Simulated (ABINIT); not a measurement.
# In2S3 (R-3c): a self-consistent loop beyond G0W0, cycle by cycle, part 2 of 4

Wanted: G0W0 and self-consistent gaps of In2S3 (R-3c), with the cost of the cycles.

ABINIT 10.8.3; PBEsol and many-body steps on it, plane waves. Known limits of the many-body steps: not at the basis limit; mesh may overstate the screening; no spin-orbit coupling; coarse k mesh.

So far. Step 4 (G0W0): The gap on the mesh goes from 0.62 eV to 1.63 eV, a correction of +1.01 eV. Step 5 (QSGW, cycle 1): Against G0W0 in ABINIT (2×2×2 mesh, 185 bands, screening to 87.1 eV, Godby-Needs plasmon pole), the gap moves by +0.239 eV.

## 6. Screening, 2×2×2 mesh, 185 bands, screening to 87.1 eV

This step: RPA screening on PBEsol, plane waves, norm-conserving pseudopotentials.

The input, run.abi:

```
acell 3*1.0 Angstrom
rprim 
  3.280500000020 1.893997558088 5.856666666700
  -3.280500000020 1.893997558088 5.856666666700
  0.000000000000 -3.787995116177 5.856666666700
ntypat 2
znucl 49 16
natom 10
typat 1 1 1 1 2 2 2 2 2 2
xred 
  0.355000000000 0.355000000000 0.355000000000
  0.145000000000 0.145000000000 0.145000000000
  0.645000000000 0.645000000000 0.645000000000
  0.855000000000 0.855000000000 0.855000000000
  0.560000000000 0.940000000000 0.250000000000
  0.250000000000 0.560000000000 0.940000000000
  0.940000000000 0.250000000000 0.560000000000
  0.440000000000 0.060000000000 0.750000000000
  0.750000000000 0.440000000000 0.060000000000
  0.060000000000 0.750000000000 0.440000000000
pp_dirpath "pseudos"
pseudos "In.upf, S.upf"
ecut 33
ngkpt 2 2 2
nshiftk 1
shiftk 0 0 0
kptopt 1
chksymbreak 0
istwfk *1
occopt 1
irdwfk 1
optdriver 3
nband 185
ecuteps 3.2
inclvkb 2
awtr 1
symchi 1
gwcalctyp 28
mbpt_sciss 1.130 eV
nqptdm 1
qptdm 
  0 0 0
indata_prefix "in"
outdata_prefix "out"
tmpdata_prefix "tmp"
```

Run with:

```
OMP_NUM_THREADS=1 mpirun -n 8 abinit run.abi > log
```

What it wrote:

```text
.Version 10.8.3 of ABINIT. v10.8.2 released Aug 2026.

 Symmetries : space group R-3 c (#167); Bravais hR (rhombohedral)
[... echo of the input left out ...]
== DATASET  1 ==================================================================
-   mpi_nproc: 8, omp_nthreads: 1 (-1 if OMP is not activated)

--- !DatasetInfo
iteration_state: {dtset: 1, }
dimensions: {natom: 10, nkpt: 4, mband: 185, nsppol: 1, nspinor: 1, nspden: 1, mpw: 13350, }
cutoff_energies: {ecut:  33.0, pawecutdg:  -1.0, }
electrons: {nelect:   1.20000000E+02, charge:   0.00000000E+00, occopt:   1.00000000E+00, tsmear:   1.00000000E-02, }

 SCREENING: Calculation of the susceptibility and dielectric matrices

 Based on a program developped by R.W. Godby, V. Olevano, G. Onida, and L. Reining.
 Incorporated in ABINIT by V. Olevano, G.-M. Rignanese, and M. Torrent.
.Using double precision arithmetic ; gwpc =  8

[... cell and pseudopotentials left out ...]
--------------------------------------------------------------------------------

 ==== K-mesh for the wavefunctions ====
 Number of points in the irreducible wedge :     4
[... list of points left out ...]
 Together with 12 symmetry operations and time-reversal symmetry
 yields     8 points in the full Brillouin Zone.

 ==== Q-mesh for the screening function ====
 Number of points in the irreducible wedge :     4
[... list of points left out ...]
 Together with 12 symmetry operations and time-reversal symmetry
 yields     8 points in the full Brillouin Zone.

 setmesh: FFT mesh size selected  =    48x   48x   48
          total number of points  =       110592

 vcoul_init : cutoff-mode = AUXILIARY_FUNCTION
 q-points for optical limit:   1
     1)      0.000010    0.000020    0.000030

 Dielectric matrix will be calculated only for some
 selected q points provided by the user through the input variables
 nqptdm and qptdm

- screening: taking advantage of time-reversal symmetry
- Maximum band index for partially occupied states nbvw = 60
- Remaining bands to be divided among processors   nbcw = 125
- Number of bands treated by each node ~15

 rdqps: reading QP wavefunctions of the previous step
        looking for file in_QPS
 file not found, 1st iteration initialized with KS eigenelements

 screening : performing a first self-consistency
 update of the energies in W by a scissor operator
 applying a scissor operator of [eV] :   1.130

 Number of electrons calculated from density =  120.0000; Expected =  120.0000
 average of density, n =  0.081445
 r_s =    1.4311
 omega_plasma =   27.5288 [eV]

 calculating chi0 at frequencies [eV] :
  1    0.000000E+00    0.000000E+00
  2    0.000000E+00    2.752880E+01

--------------------------------------------------------------------------------
  q-point number  1        q = ( 0.000000, 0.000000, 0.000000) [r.l.u.]
--------------------------------------------------------------------------------
[... chi0 elements left out ...]
 For q-point:  0.000010 0.000020 0.000030
  dielectric constant =  20.8262
  dielectric constant without local fields =  21.6489

  Average fulfillment of the sum rule on Im[epsilon] for q-point    1 :     40.75  [%]
[... wings left out ...]
== END DATASET(S) ==============================================================
================================================================================

 -outvars: echo values of variables after computation  --------
           etotal      0.0000000000E+00
            nband         185
             nkpt           4
          spgroup         167
 [... the other variables as echoed above ...]

 Calculation completed.
```

It took 2.4 min on 8 MPI ranks of Arm Neoverse N1, shared host; peak memory 6.4 GiB.

This step gave:

```yaml
eps_infinity_with_local_fields_on_this_mesh_along_the_program_s_q_direction: 20.83
the_same_without_local_fields: 21.65
plasma_frequency: 27.53 eV
plane_waves_in_the_screening_matrix: 405
```

This screening uses the functional's bands under a rigid shift, the mean opening of the cycle before.

## 7. Screening, 2×2×2 mesh, 185 bands, screening to 87.1 eV

This step: RPA screening on PBEsol from quasiparticle energies and orbitals, plane waves, norm-conserving pseudopotentials.

run.abi, as its differences from that of step 6:

```diff
@@ -37,7 +37,9 @@
 symchi 1
+irdqps 1
 gwcalctyp 28
-mbpt_sciss 1.130 eV
-nqptdm 1
+nqptdm 3
 qptdm 
-  0 0 0
+  0.5000000000 0.0000000000 0.0000000000
+  0.5000000000 0.5000000000 0.0000000000
+  0.5000000000 0.5000000000 0.5000000000
 indata_prefix "in"
```

The input, mrgscr.stdin:

```
2
merged
q0_SCR
out_SCR
1
```

Run with:

```
OMP_NUM_THREADS=1 mpirun -n 8 abinit run.abi > log; mrgscr < mrgscr.stdin
```

What it wrote:

```text
.Version 10.8.3 of ABINIT. v10.8.2 released Aug 2026.

 Symmetries : space group R-3 c (#167); Bravais hR (rhombohedral)
[... echo of the input left out ...]
== DATASET  1 ==================================================================
-   mpi_nproc: 8, omp_nthreads: 1 (-1 if OMP is not activated)

--- !DatasetInfo
iteration_state: {dtset: 1, }
dimensions: {natom: 10, nkpt: 4, mband: 185, nsppol: 1, nspinor: 1, nspden: 1, mpw: 13350, }
cutoff_energies: {ecut:  33.0, pawecutdg:  -1.0, }
[...]
q-point number  1        q = ( 0.500000, 0.000000, 0.000000) [r.l.u.]
--------------------------------------------------------------------------------
[... chi0 elements left out ...]
  Average fulfillment of the sum rule on Im[epsilon] for q-point    2 :     42.87  [%]

--------------------------------------------------------------------------------
  q-point number  2        q = ( 0.500000, 0.500000, 0.000000) [r.l.u.]
--------------------------------------------------------------------------------
[... chi0 elements left out ...]
  Average fulfillment of the sum rule on Im[epsilon] for q-point    3 :     42.30  [%]

 [... 1 further q-points ...]
```

Wall time 72 s (8 MPI ranks); peak memory 5.3 GiB.

This step gave:

```yaml
plasma_frequency: 27.53 eV
plane_waves_in_the_screening_matrix: 405
```

This screening reads the quasiparticle levels of the cycle before.

## 8. QSGW, cycle 2

The corrected levels of the last cycle go back in.

This step: QSGW on PBEsol, plane waves, norm-conserving pseudopotentials.

run.abi, as its differences from that of step 7:

```diff
@@ -31,12 +31,10 @@
 irdwfk 1
-optdriver 3
+optdriver 4
 nband 185
-ecuteps 3.2
-inclvkb 2
-awtr 1
-symchi 1
-irdqps 1
 gwcalctyp 28
-nqptdm 3
-qptdm 
+ecutsigx 33
+symsigma 0
+nkptgw 4
+kptgw 
+  0.0000000000 0.0000000000 0.0000000000
   0.5000000000 0.0000000000 0.0000000000
@@ -44,2 +42,12 @@
   0.5000000000 0.5000000000 0.5000000000
+bdgw 
+  43 70
+  43 70
+  43 70
+  43 70
+ecuteps 3.2
+irdscr 1
+ppmodel 1
+irdqps 1
+rhoqpmix 0.3
 indata_prefix "in"
```

Run with:

```
OMP_NUM_THREADS=1 mpirun -n 8 abinit run.abi > log
```

What it wrote:

```text
.Version 10.8.3 of ABINIT. v10.8.2 released Aug 2026.

 Symmetries : space group R-3 c (#167); Bravais hR (rhombohedral)
[... echo of the input left out ...]
== DATASET  1 ==================================================================
-   mpi_nproc: 8, omp_nthreads: 1 (-1 if OMP is not activated)

--- !DatasetInfo
iteration_state: {dtset: 1, }
dimensions: {natom: 10, nkpt: 4, mband: 185, nsppol: 1, nspinor: 1, nspden: 1, mpw: 13350, }
cutoff_energies: {ecut:  33.0, pawecutdg:  -1.0, }
[...]
.  kptgw no:  2; Maximum DeltaE = (   0.000   0.000) for band index:  2
.  kptgw no:  3; Maximum DeltaE = (  -0.128   0.000) for band index:  2
.  kptgw no:  4; Maximum DeltaE = (  -0.130   0.000) for band index:  2

== END DATASET(S) ==============================================================
================================================================================

 -outvars: echo values of variables after computation  --------
           etotal      0.0000000000E+00
            nband         185
             nkpt           4
          spgroup         167
 [... the other variables as echoed above ...]

 Calculation completed.
```

Wall time 4.7 min (8 MPI ranks); peak memory 9.1 GiB; 38 min of CPU time.

This step gave:

```
quasiparticle gap on the mesh                         : 2.007 eV
gap of the density functional on the mesh             : 0.6218 eV
k of the valence top                                  : 0.5, 0, 0
k of the conduction bottom                            : 0, 0, 0
least direct quasiparticle gap on the computed points : 2.096 eV
```

Against the cycle before, the gap moves by +0.135 eV.

## 9. Screening, 2×2×2 mesh, 185 bands, screening to 87.1 eV

This step: RPA screening on PBEsol, plane waves, norm-conserving pseudopotentials.

run.abi, as its differences from that of step 8:

```diff
@@ -31,23 +31,13 @@
 irdwfk 1
-optdriver 4
+optdriver 3
 nband 185
+ecuteps 3.2
+inclvkb 2
+awtr 1
+symchi 1
 gwcalctyp 28
-ecutsigx 33
-symsigma 0
-nkptgw 4
-kptgw 
-  0.0000000000 0.0000000000 0.0000000000
-  0.5000000000 0.0000000000 0.0000000000
-  0.5000000000 0.5000000000 0.0000000000
-  0.5000000000 0.5000000000 0.5000000000
-bdgw 
-  43 70
-  43 70
-  43 70
-  43 70
-ecuteps 3.2
-irdscr 1
-ppmodel 1
-irdqps 1
-rhoqpmix 0.3
+mbpt_sciss 1.257 eV
+nqptdm 1
+qptdm 
+  0 0 0
 indata_prefix "in"
```

What it wrote:

```text
.Version 10.8.3 of ABINIT. v10.8.2 released Aug 2026.

 Symmetries : space group R-3 c (#167); Bravais hR (rhombohedral)
[... echo of the input left out ...]
== DATASET  1 ==================================================================
-   mpi_nproc: 8, omp_nthreads: 1 (-1 if OMP is not activated)

--- !DatasetInfo
iteration_state: {dtset: 1, }
dimensions: {natom: 10, nkpt: 4, mband: 185, nsppol: 1, nspinor: 1, nspden: 1, mpw: 13350, }
cutoff_energies: {ecut:  33.0, pawecutdg:  -1.0, }
[...]
[... chi0 elements left out ...]
 For q-point:  0.000010 0.000020 0.000030
  dielectric constant =  19.8580
  dielectric constant without local fields =  20.6352

  Average fulfillment of the sum rule on Im[epsilon] for q-point    1 :     41.02  [%]
[... wings left out ...]
== END DATASET(S) ==============================================================
================================================================================

 -outvars: echo values of variables after computation  --------
           etotal      0.0000000000E+00
            nband         185
             nkpt           4
          spgroup         167
 [... the other variables as echoed above ...]

 Calculation completed.
```

It took 2.4 min on 8 MPI ranks; peak memory 6.4 GiB; 19 min of CPU time.

This step gave:

| Property | Result |
| --- | --- |
| ε∞ with local fields, on this mesh, along the program's q direction | 19.86 |
| the same without local fields | 20.64 |
| plasma frequency | 27.53 eV |
| plane waves in the screening matrix | 405 |

This screening uses the functional's bands under a rigid shift, the mean opening of the cycle before.

## 10. Screening, 2×2×2 mesh, 185 bands, screening to 87.1 eV

This step: RPA screening on PBEsol from quasiparticle energies and orbitals, plane waves, norm-conserving pseudopotentials.

run.abi, as its differences from that of step 9:

```diff
@@ -37,7 +37,9 @@
 symchi 1
+irdqps 1
 gwcalctyp 28
-mbpt_sciss 1.257 eV
-nqptdm 1
+nqptdm 3
 qptdm 
-  0 0 0
+  0.5000000000 0.0000000000 0.0000000000
+  0.5000000000 0.5000000000 0.0000000000
+  0.5000000000 0.5000000000 0.5000000000
 indata_prefix "in"
```

mrgscr.stdin is that of step 7.

Run with:

```
OMP_NUM_THREADS=1 mpirun -n 8 abinit run.abi > log; mrgscr < mrgscr.stdin
```

What it wrote:

```text
.Version 10.8.3 of ABINIT. v10.8.2 released Aug 2026.

 Symmetries : space group R-3 c (#167); Bravais hR (rhombohedral)
[... echo of the input left out ...]
== DATASET  1 ==================================================================
-   mpi_nproc: 8, omp_nthreads: 1 (-1 if OMP is not activated)

--- !DatasetInfo
iteration_state: {dtset: 1, }
dimensions: {natom: 10, nkpt: 4, mband: 185, nsppol: 1, nspinor: 1, nspden: 1, mpw: 13350, }
cutoff_energies: {ecut:  33.0, pawecutdg:  -1.0, }
[...]
q-point number  1        q = ( 0.500000, 0.000000, 0.000000) [r.l.u.]
--------------------------------------------------------------------------------
[... chi0 elements left out ...]
  Average fulfillment of the sum rule on Im[epsilon] for q-point    2 :     43.13  [%]

--------------------------------------------------------------------------------
  q-point number  2        q = ( 0.500000, 0.500000, 0.000000) [r.l.u.]
--------------------------------------------------------------------------------
[... chi0 elements left out ...]
  Average fulfillment of the sum rule on Im[epsilon] for q-point    3 :     42.54  [%]

 [... 1 further q-points ...]
```

It took 78 s on 8 MPI ranks; peak memory 5.3 GiB; 10 min of CPU time.

This step gave:

| Property | Result |
| --- | --- |
| plasma frequency | 27.53 eV |
| plane waves in the screening matrix | 405 |

This screening reads the quasiparticle levels of the cycle before.

## 11. QSGW, cycle 3

This step: QSGW on PBEsol, plane waves, norm-conserving pseudopotentials.

run.abi, as its differences from that of step 10:

```diff
@@ -31,12 +31,10 @@
 irdwfk 1
-optdriver 3
+optdriver 4
 nband 185
-ecuteps 3.2
-inclvkb 2
-awtr 1
-symchi 1
-irdqps 1
 gwcalctyp 28
-nqptdm 3
-qptdm 
+ecutsigx 33
+symsigma 0
+nkptgw 4
+kptgw 
+  0.0000000000 0.0000000000 0.0000000000
   0.5000000000 0.0000000000 0.0000000000
@@ -44,2 +42,12 @@
   0.5000000000 0.5000000000 0.5000000000
+bdgw 
+  43 70
+  43 70
+  43 70
+  43 70
+ecuteps 3.2
+irdscr 1
+ppmodel 1
+irdqps 1
+rhoqpmix 0.3
 indata_prefix "in"
```

Run with:

```
OMP_NUM_THREADS=1 mpirun -n 8 abinit run.abi > log
```

What it wrote:

```text
.Version 10.8.3 of ABINIT. v10.8.2 released Aug 2026.

 Symmetries : space group R-3 c (#167); Bravais hR (rhombohedral)
[... echo of the input left out ...]
== DATASET  1 ==================================================================
-   mpi_nproc: 8, omp_nthreads: 1 (-1 if OMP is not activated)

--- !DatasetInfo
iteration_state: {dtset: 1, }
dimensions: {natom: 10, nkpt: 4, mband: 185, nsppol: 1, nspinor: 1, nspden: 1, mpw: 13350, }
cutoff_energies: {ecut:  33.0, pawecutdg:  -1.0, }
[...]
.  kptgw no:  2; Maximum DeltaE = (  -0.007   0.000) for band index: 17
.  kptgw no:  3; Maximum DeltaE = (  -0.002   0.003) for band index: 18
.  kptgw no:  4; Maximum DeltaE = (   0.014   0.000) for band index:  9

== END DATASET(S) ==============================================================
================================================================================

 -outvars: echo values of variables after computation  --------
           etotal      0.0000000000E+00
            nband         185
             nkpt           4
          spgroup         167
 [... the other variables as echoed above ...]

 Calculation completed.
```

It took 5.2 min on 8 MPI ranks; peak memory 9.1 GiB; 41 min of CPU time.

This step gave:

- quasiparticle gap on the mesh: 1.971 eV
- gap of the density functional on the mesh: 0.6218 eV
- k of the valence top: 0.5, 0, 0
- k of the conduction bottom: 0, 0, 0
- least direct quasiparticle gap on the computed points: 2.060 eV

Against the cycle before, the gap moves by −0.036 eV.

## 12. Screening, 2×2×2 mesh, 185 bands, screening to 87.1 eV

This step: RPA screening on PBEsol, plane waves, norm-conserving pseudopotentials.

run.abi, as its differences from that of step 11:

```diff
@@ -31,23 +31,13 @@
 irdwfk 1
-optdriver 4
+optdriver 3
 nband 185
+ecuteps 3.2
+inclvkb 2
+awtr 1
+symchi 1
 gwcalctyp 28
-ecutsigx 33
-symsigma 0
-nkptgw 4
-kptgw 
-  0.0000000000 0.0000000000 0.0000000000
-  0.5000000000 0.0000000000 0.0000000000
-  0.5000000000 0.5000000000 0.0000000000
-  0.5000000000 0.5000000000 0.5000000000
-bdgw 
-  43 70
-  43 70
-  43 70
-  43 70
-ecuteps 3.2
-irdscr 1
-ppmodel 1
-irdqps 1
-rhoqpmix 0.3
+mbpt_sciss 1.229 eV
+nqptdm 1
+qptdm 
+  0 0 0
 indata_prefix "in"
```

What it wrote:

```text
.Version 10.8.3 of ABINIT. v10.8.2 released Aug 2026.

 Symmetries : space group R-3 c (#167); Bravais hR (rhombohedral)
[... echo of the input left out ...]
== DATASET  1 ==================================================================
-   mpi_nproc: 8, omp_nthreads: 1 (-1 if OMP is not activated)

--- !DatasetInfo
iteration_state: {dtset: 1, }
dimensions: {natom: 10, nkpt: 4, mband: 185, nsppol: 1, nspinor: 1, nspden: 1, mpw: 13350, }
cutoff_energies: {ecut:  33.0, pawecutdg:  -1.0, }
[...]
[... chi0 elements left out ...]
 For q-point:  0.000010 0.000020 0.000030
  dielectric constant =  20.0620
  dielectric constant without local fields =  20.8486

  Average fulfillment of the sum rule on Im[epsilon] for q-point    1 :     40.96  [%]
[... wings left out ...]
== END DATASET(S) ==============================================================
================================================================================

 -outvars: echo values of variables after computation  --------
           etotal      0.0000000000E+00
            nband         185
             nkpt           4
          spgroup         167
 [... the other variables as echoed above ...]

 Calculation completed.
```

Wall time 2.4 min (8 MPI ranks); peak memory 6.4 GiB.

Numbers from this step:

- ε∞ with local fields, on this mesh, along the program's q direction: 20.06
- the same without local fields: 20.85
- plasma frequency: 27.53 eV
- plane waves in the screening matrix: 405

This screening uses the functional's bands under a rigid shift, the mean opening of the cycle before.

## 13. Screening, 2×2×2 mesh, 185 bands, screening to 87.1 eV

This step: RPA screening on PBEsol from quasiparticle energies and orbitals, plane waves, norm-conserving pseudopotentials.

run.abi, as its differences from that of step 12:

```diff
@@ -37,7 +37,9 @@
 symchi 1
+irdqps 1
 gwcalctyp 28
-mbpt_sciss 1.229 eV
-nqptdm 1
+nqptdm 3
 qptdm 
-  0 0 0
+  0.5000000000 0.0000000000 0.0000000000
+  0.5000000000 0.5000000000 0.0000000000
+  0.5000000000 0.5000000000 0.5000000000
 indata_prefix "in"
```

mrgscr.stdin is that of step 10.

Run with:

```
OMP_NUM_THREADS=1 mpirun -n 8 abinit run.abi > log; mrgscr < mrgscr.stdin
```

What it wrote:

```text
.Version 10.8.3 of ABINIT. v10.8.2 released Aug 2026.

 Symmetries : space group R-3 c (#167); Bravais hR (rhombohedral)
[... echo of the input left out ...]
== DATASET  1 ==================================================================
-   mpi_nproc: 8, omp_nthreads: 1 (-1 if OMP is not activated)

--- !DatasetInfo
iteration_state: {dtset: 1, }
dimensions: {natom: 10, nkpt: 4, mband: 185, nsppol: 1, nspinor: 1, nspden: 1, mpw: 13350, }
cutoff_energies: {ecut:  33.0, pawecutdg:  -1.0, }
[...]
q-point number  1        q = ( 0.500000, 0.000000, 0.000000) [r.l.u.]
--------------------------------------------------------------------------------
[... chi0 elements left out ...]
  Average fulfillment of the sum rule on Im[epsilon] for q-point    2 :     43.13  [%]

--------------------------------------------------------------------------------
  q-point number  2        q = ( 0.500000, 0.500000, 0.000000) [r.l.u.]
--------------------------------------------------------------------------------
[... chi0 elements left out ...]
  Average fulfillment of the sum rule on Im[epsilon] for q-point    3 :     42.54  [%]

 [... 1 further q-points ...]
```

It took 73 s on 8 MPI ranks; peak memory 5.3 GiB.

This step gave:

* plasma frequency: 27.53 eV
* plane waves in the screening matrix: 405

This screening reads the quasiparticle levels of the cycle before.

(Continued in part 3 of 4.)

[Paths, hosts, dates, memory and timing lines, banners, echoed tables and standing remarks are left out of the program output.]

[Logs are printed without paths, hosts, clocks, repeated set-up lines and the standing remarks that a program may print on its own settings, such as how far it seeks lower states.]

[Runs of the session that timed out or met a known fault of the program may be left out.]

[Hosts, paths, dates, database ids (printed as entryN), source tags and the programs' standing remarks are cut or masked in the printed files.]

[G0W0 gaps are taken among the corrected bands and points alone; a level outside them can change the order at an edge.]

[Where the unnamed code stands beside ABINIT at settings called matched, ABINIT's density can come from a denser mesh and the files from another edition; pairs whose starting gaps differed by over 0.03 eV were left out, so agreement reads better than it is.]
